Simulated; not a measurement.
# EuO (Fm-3m): phonon inputs changed, part 2 of 2

Aim: a phonon run on EuO (Fm-3m) at the usual settings, then tests of other inputs against it.

DFT PBEsol+U, scalar-relativistic, plane waves, PAW.

So far, highest frequency on the path or at a solved wavevector (cm⁻¹): step 3 (phonons on a q mesh) 412.

### 5. Test: a typed displacement of 0.03 Å

The change under test: a typed displacement of 0.03 Å. A short step drowns in force noise and a long one picks up anharmonic terms. Against the base run the input also has finite displacements, to which this key belongs, in place of linear response, in a 2×2×2 supercell.

input.yaml reads:

```yaml
crystal:
  lattice:
    - [0.0, 2.5417709283, 2.5417709283]
    - [2.5417709283, 0.0, 2.5417709283]
    - [2.5417709283, 2.5417709283, 0.0]
  atoms:
    - { symbol: Eu, position: [0.0, 0.0, 0.0], spin: 7.4 }
    - { symbol: O, position: [0.5, 0.5, 0.5] }
kpoints:
  mp_grid: { grid: [16, 16, 16] }
hamiltonian:
  xc: pbesol
  hubbard: { sites: [{ species: Eu, l: f, u_eff: 6.0 }] }
scf:
  occupations: { method: gaussian, width: 0.15 }
output:
  eigenvalues: true
magnetization:
  spin_polarized: true
phonons:
  method: fd
  supercell: [2, 2, 2]
  temperatures: { t_max: 1000, t_step: 50 }
  qpath:
    path:
      - [[0.0, 0.0, 0.0], [0.5, 0.0, 0.5], [0.625, 0.25, 0.625]]
      - [[0.375, 0.375, 0.75], [0.0, 0.0, 0.0], [0.5, 0.5, 0.5], [0.5, 0.25, 0.75], [0.5, 0.0, 0.5]]
    npoints: 10
  amplitude: 0.03
```

The run is started by

```console
> dft run input.yaml --threads 4 --pin off --max-ram 14336MiB --backend cpu --events-out ev --progress --plain --runs-dir out
```

Numbers of over 12 decimals in the logs are rounded to 6 here.

What it wrote:

```text
Eu: projections on atomic orbitals take those of the free atom [Kr 4d10] 4f7 5s2 5p6 5d0 6s2, of charge +0.00 (hamiltonian.pseudopotentials.projection_atoms); the dataset's partial waves leave at most 1.0e-3 of an orbital's norm unspanned inside its sphere
O: projections on atomic orbitals take those of the free atom [He] 2s2 2p4, of charge +0.00 (hamiltonian.pseudopotentials.projection_atoms); the dataset's partial waves leave at most 1.9e-8 of an orbital's norm unspanned inside its sphere
Engine: dft, x86_64-unknown-linux-gnu
Pseudopotentials: kind: paw
Pseudopotential: Eu, paw, valence charge 17, recommended cutoff 420 eV (normal), Eu.paw
Pseudopotential: O, paw, valence charge 6, recommended cutoff 420 eV (normal), O.paw
Functional definition: PBEsol
  exchange = pbesol_x
  correlation = pbesol_c
Crystal: 2 atoms, lattice volume = 32.843 Å³
Basis set: ecut = 420 eV, 645 PW (Γ), exchange–correlation on 50×50×50 points (8 copies of the dense FFT grid, shifted against one another)
Bands: 20, of which v1, the nominal top of the filled ones, is band 12 counted from 1 (11 counted from 0)
Symmetry: 48 space group operations
Space group: Fm-3m (ITA 225), of the structure as read, at distance tolerance 3.2e-5 Å
Magnetic group: BNS 225.116 (UNI 1618), of the structure as read, at distance tolerance 3.2e-5 Å
k-points: 145 of 4096
Non-local potential: Eu, projectors of the file, l = 0: 3, l = 1: 2, l = 2: 2, l = 3: 3
Non-local potential: O, projectors of the file, l = 0: 2, l = 1: 2, l = 2: 1
PAW form: soft (Blöchl's): semilocal exchange-correlation on the pseudo side does not see the compensation charge
PAW frozen core: Eu, regenerated for the run's functional, and the local potential with it (the file was generated under x = pbe(κ = 0.804, μ = 0.219515), c = pbe(β = 0.066725))
PAW frozen core: O, regenerated for the run's functional, and the local potential with it (the file was generated under x = pbe(κ = 0.804, μ = 0.219515), c = pbe(β = 0.066725))
PAW one-centre angular grid: Eu, 590 points (default); XC on 64 Gauss nodes
PAW one-centre angular grid: O, 110 points (default); XC on 64 Gauss nodes
Initial density: superposition of atomic densities (chi_scale 0.1, normalization cell)
Starting moments: Σ|m| = 7.4 μB on 1 of 2 sites
Initial wavefunctions: pseudopotential atomic-orbital guess
Functional: x = pbesol(κ = 0.804, μ = 0.123457), c = pbesol(β = 0.046)
SCF 1 converged in 12 iterations: F = -9227.999198 eV  dr2 = 3.41e-9
[...]
Bands: 160, of which v1, the nominal top of the filled ones, is band 92 counted from 1 (91 counted from 0)
Symmetry: 384 space group operations
k-points: 29 of 512
[...]
Starting moments: Σ|m| = 59.2 μB on 8 of 16 sites; this step starts from the density that it was given
[...]
spin=Collinear: Kerker preconditioning applied to the charge; magnetization (m = ρ↑ − ρ↓) channel mixes plain (no charge-response kernel on spin).
[...]
SCF 2 converged in 4 iterations: F = -73823.993583 eV  dr2 = 8.86e-10
[...]
Starting moments: Σ|m| = 7.4 μB on 1 of 2 sites; this step starts from the density that it was given
[...]
spin=Collinear: Kerker preconditioning applied to the charge; magnetization (m = ρ↑ − ρ↓) channel mixes plain (no charge-response kernel on spin).
[...]
SCF 3 converged in 2 iterations: F = -9227.999198 eV  dr2 = 6.01e-11
Symmetry: 8 space group operations
k-points: 59 of 512 (time reversal used)
[...]
spin=Collinear: Kerker preconditioning applied to the charge; magnetization (m = ρ↑ − ρ↓) channel mixes plain (no charge-response kernel on spin).
[...]
SCF 4 converged in 14 iterations: F = -73823.990533 eV  dr2 = 5.49e-11
[...]
spin=Collinear: Kerker preconditioning applied to the charge; magnetization (m = ρ↑ − ρ↓) channel mixes plain (no charge-response kernel on spin).
[...]
SCF 5 converged in 13 iterations: F = -73823.991533 eV  dr2 = 2.60e-11
[...]
the harmonic batch is solved at displacements of 0.015 Å and a dr2 threshold of 1.0e-9 eV too, to whose constants those of the typed 0.03 Å and 1.0e-9 eV are held (scf.occupations.method, Limitations)
[...]
spin=Collinear: Kerker preconditioning applied to the charge; magnetization (m = ρ↑ − ρ↓) channel mixes plain (no charge-response kernel on spin).
[...]
SCF 6 converged in 4 iterations: F = -73823.993583 eV  dr2 = 8.86e-10
[...]
spin=Collinear: Kerker preconditioning applied to the charge; magnetization (m = ρ↑ − ρ↓) channel mixes plain (no charge-response kernel on spin).
[...]
```

It took 4.7 min on 4 threads of Intel Xeon Platinum 8559C (Emerald Rapids), shared host; peak memory 5.1 GiB.

The run was cut off at the time limit after its SCF cycle had converged; no result of it is taken.

The program's message: “Warning: RAYON”

### 6. Test: response accuracy high

The change under test: response accuracy high. The key sets when the response loops end. Against the base run the input also has a 2×2×2 q mesh.

input.yaml: that of step 5 with these lines changed.

```diff
@@ -15,4 +15,6 @@
   occupations: { method: gaussian, width: 0.15 }
+  convergence: { dr2_threshold: 1.0e-10 }
 output:
   eigenvalues: true
+  populations: true
 magnetization:
@@ -20,4 +22,4 @@
 phonons:
-  method: fd
-  supercell: [2, 2, 2]
+  method: dfpt
+  qmesh: [2, 2, 2]
   temperatures: { t_max: 1000, t_step: 50 }
@@ -28,2 +30,2 @@
     npoints: 10
-  amplitude: 0.03
+  response_accuracy: high
```

What it wrote:

```text
[...]
Crystal: 2 atoms, lattice volume = 32.843 Å³
Basis set: ecut = 420 eV, 645 PW (Γ), exchange–correlation on 50×50×50 points (8 copies of the dense FFT grid, shifted against one another)
Bands: 22, of which v1, the nominal top of the filled ones, is band 12 counted from 1 (11 counted from 0)
Symmetry: 48 space group operations
[...]
k-points: 145 of 4096
[...]
SCF 1 converged in 9 iterations: F = -9227.999198 eV  dr2 = 1.99e-11
[...]
Bands: 20, of which v1, the nominal top of the filled ones, is band 12 counted from 1 (11 counted from 0)
k-points: 349 of 4096 (irreducible under 8 space group operations, time reversal used)
[...]
SCF iter   2: F=-9227.999198 eV  HF=-9227.999198 eV  |F-HF|=1.46e-11  |Δ(HF+E_count)|=   7.21e-8  Δρ=2.07e-7 (↑2.06e-7 ↓2.07e-7)  dr2=1.78e-11  dr2_m=7.44e-12  M=7.000 μB ∫|m|=7.212 μB  ethr=1.00e-12  ⟨swp⟩=9.4  Hψ=76428  notcnv=0
SCF 2 converged in 2 iterations: F = -9227.999198 eV  dr2 = 1.78e-11
[...]
SCF iter   2: F=-9227.999198 eV  HF=-9227.999198 eV  |F-HF|=2.36e-11  |Δ(HF+E_count)|=   4.77e-8  Δρ=2.48e-7 (↑2.48e-7 ↓2.28e-7)  dr2=2.84e-11  dr2_m=8.46e-12  M=7.000 μB ∫|m|=7.212 μB  ethr=1.00e-12  ⟨swp⟩=6.0  Hψ=20524  notcnv=0
SCF 3 converged in 2 iterations: F = -9227.999198 eV  dr2 = 2.84e-11
[...]
WARN: phonons.response_accuracy was not used throughout: some responses were ended by scf.convergence.dr2_threshold or a default that the accuracy does not set
SCF converged after 2 iterations
Magnetization: 7.0000 μB (15.0000 up, 8.0000 down)
Absolute magnetization: 7.2117 μB (∫|ρ↑−ρ↓|, with the PAW one-centre terms)
[...]
Per-site moments (μB) at R_I (Å): [(6.728196, 1.048481), (-0.090928, 1.048481)]
Free energy (F): -9227.999198 eV
[...]
Internal energy: -9227.998752 eV  (E = F + TS)
E sigma→0 (E₀):  -9227.998975 eV
Entropy (-TS):   -0.000446 eV (-0.223 meV/atom)
Fermi energy:    13.236790 eV
[...]
--- Band table (eV; the first three rows and the last of 698) ---
  k-point 0 ↑: bands = [... 8 lower, 11.8266, 12.3430, 12.3430, 12.3430, 13.1463, 13.1463, 13.1463, 14.3038, ... 4 higher]
  k-point 1 ↑: bands = [... 8 lower, 11.8323, 12.3275, 12.3275, 12.3435, 13.0526, 13.0911, 13.0911, 14.5413, ... 4 higher]
  k-point 2 ↑: bands = [... 8 lower, 11.8495, 12.2860, 12.2860, 12.3446, 12.8706, 12.9492, 12.9492, 15.1253, ... 4 higher]
  k-point 348 ↓: bands = [... 8 lower, 17.0032, 17.0032, 20.0838, 22.4933, 22.5633, 22.5633, 22.8983, 22.9263, ... 4 higher]
Occupation matrices written to <dir>
[...]
ASR residual: 1.961e-4 → 0.000e0 eV/Å²; symmetrization residual: 8.067e-8 eV/Å²
  ASR residual per site (eV/Å²): 1.54e-4 1.96e-4
  Γ frequencies (cm⁻¹): 0.00 0.00 0.00 170.38 170.38 170.38
--- Phonons (arbitrary-q DFPT): 3 irreducible q on the 2×2×2 mesh ---
[...]
interpolated dispersion: 62 rows × 6 modes
[...]
--- Löwdin populations: 2 sites ---
  site symbol       q [e]    m [muB]
     0     Eu     16.4538     7.1065
     1      O      6.5150    -0.1105
  spilling = 0.001357 (of n_electrons = 23.000000)
```

It took 2.1 min on 4 threads; peak memory 3.2 GiB; 6.8 min of CPU time.

This step gave:

```
highest frequency on the path or at a solved wavevector : 400.5 cm⁻¹
mean frequency                                          : 190.1 cm⁻¹
Debye temperature (second moment)                       : 393 K
logarithmic mean frequency                              : 165.2 cm⁻¹
lowest mode on the q mesh (acoustic modes at Γ apart)   : 77.35 cm⁻¹
zero-point energy per atom                              : 35.35 meV
heat capacity at 300 K                                  : 22.98 J/(mol atoms K)
vibrational entropy at 300 K                            : 31.78 J/(mol atoms K)
```

Frequencies (cm⁻¹) solved at each irreducible wavevector; negative means imaginary. Frequencies by wavevector, by row:

| q in reciprocal lattice units | star | mode 1 | mode 2 | mode 3 | mode 4 | mode 5 | mode 6 |
| --- | --- | --- | --- | --- | --- | --- | --- |
| 0 0 0 | 1 | 0 | 0 | 0 | 170.4 | 170.4 | 170.4 |
| 0 0 -0.5 | 4 | 77.3 | 77.3 | 168.6 | 288.8 | 288.8 | 400.5 |
| 0 -0.5 -0.5 | 3 | 96.1 | 96.1 | 142.6 | 203.2 | 203.2 | 273.7 |

Patterns of degenerate modes are one choice out of their space. Modes at Γ, with each element's share of the kinetic energy:

| mode | frequency (cm⁻¹) | symmetry | Eu % | O % |
| --- | --- | --- | --- | --- |
| 1 | 0.0 | acoustic | 90 | 10 |
| 2 | 0.0 | acoustic | 90 | 10 |
| 3 | 0.0 | acoustic | 90 | 10 |
| 4 | 170.4 | T1u | 10 | 90 |
| 5 | 170.4 | T1u | 10 | 90 |
| 6 | 170.4 | T1u | 10 | 90 |

With response accuracy high the modes at Γ move by less than 0.1 cm⁻¹.

### 7. Summary of results

```json
{
 "highest optical mode at the zone centre (no LO-TO term), base": "170 cm⁻¹",
 "lowest optical zone-centre mode, base": "170 cm⁻¹",
 "highest optical mode at the zone centre (no LO-TO term), response accuracy high": "170 cm⁻¹",
 "lowest optical zone-centre mode, response accuracy high": "170 cm⁻¹"
}
```

What this shows: Of the tests that ran, the largest move (111.6 cm⁻¹) comes with a smaller cell. With a smaller cell the modes at Γ move by up to 111.6 cm⁻¹, and the result is not to be trusted. With a typed displacement of 0.03 Å the run was stopped at its time limit after 280 s, which says nothing on the setting. With response accuracy high the modes at Γ move by less than 0.1 cm⁻¹. The ferromagnetic order comes from parallel starting moments and need not be the ground state. With no gap, or one that is small against the smearing, the frequencies hang on the k mesh and the smearing, most of all near Kohn anomalies. A semilocal functional can close a gap that the real compound would have, so the metallic treatment may be an artefact of the level. Spin-orbit coupling is left out, which can matter for the heavy elements here. These are harmonic frequencies at zero temperature: anharmonic shifts, linewidths and thermal expansion are left out.

[Logs are printed without paths, hosts, clocks, repeated set-up lines and the standing remarks that a program may print on its own settings, such as how far it seeks lower states.]

[Hosts, paths, dates, database ids (printed as entryN), source tags and the programs' standing remarks are cut or masked in the printed files.]
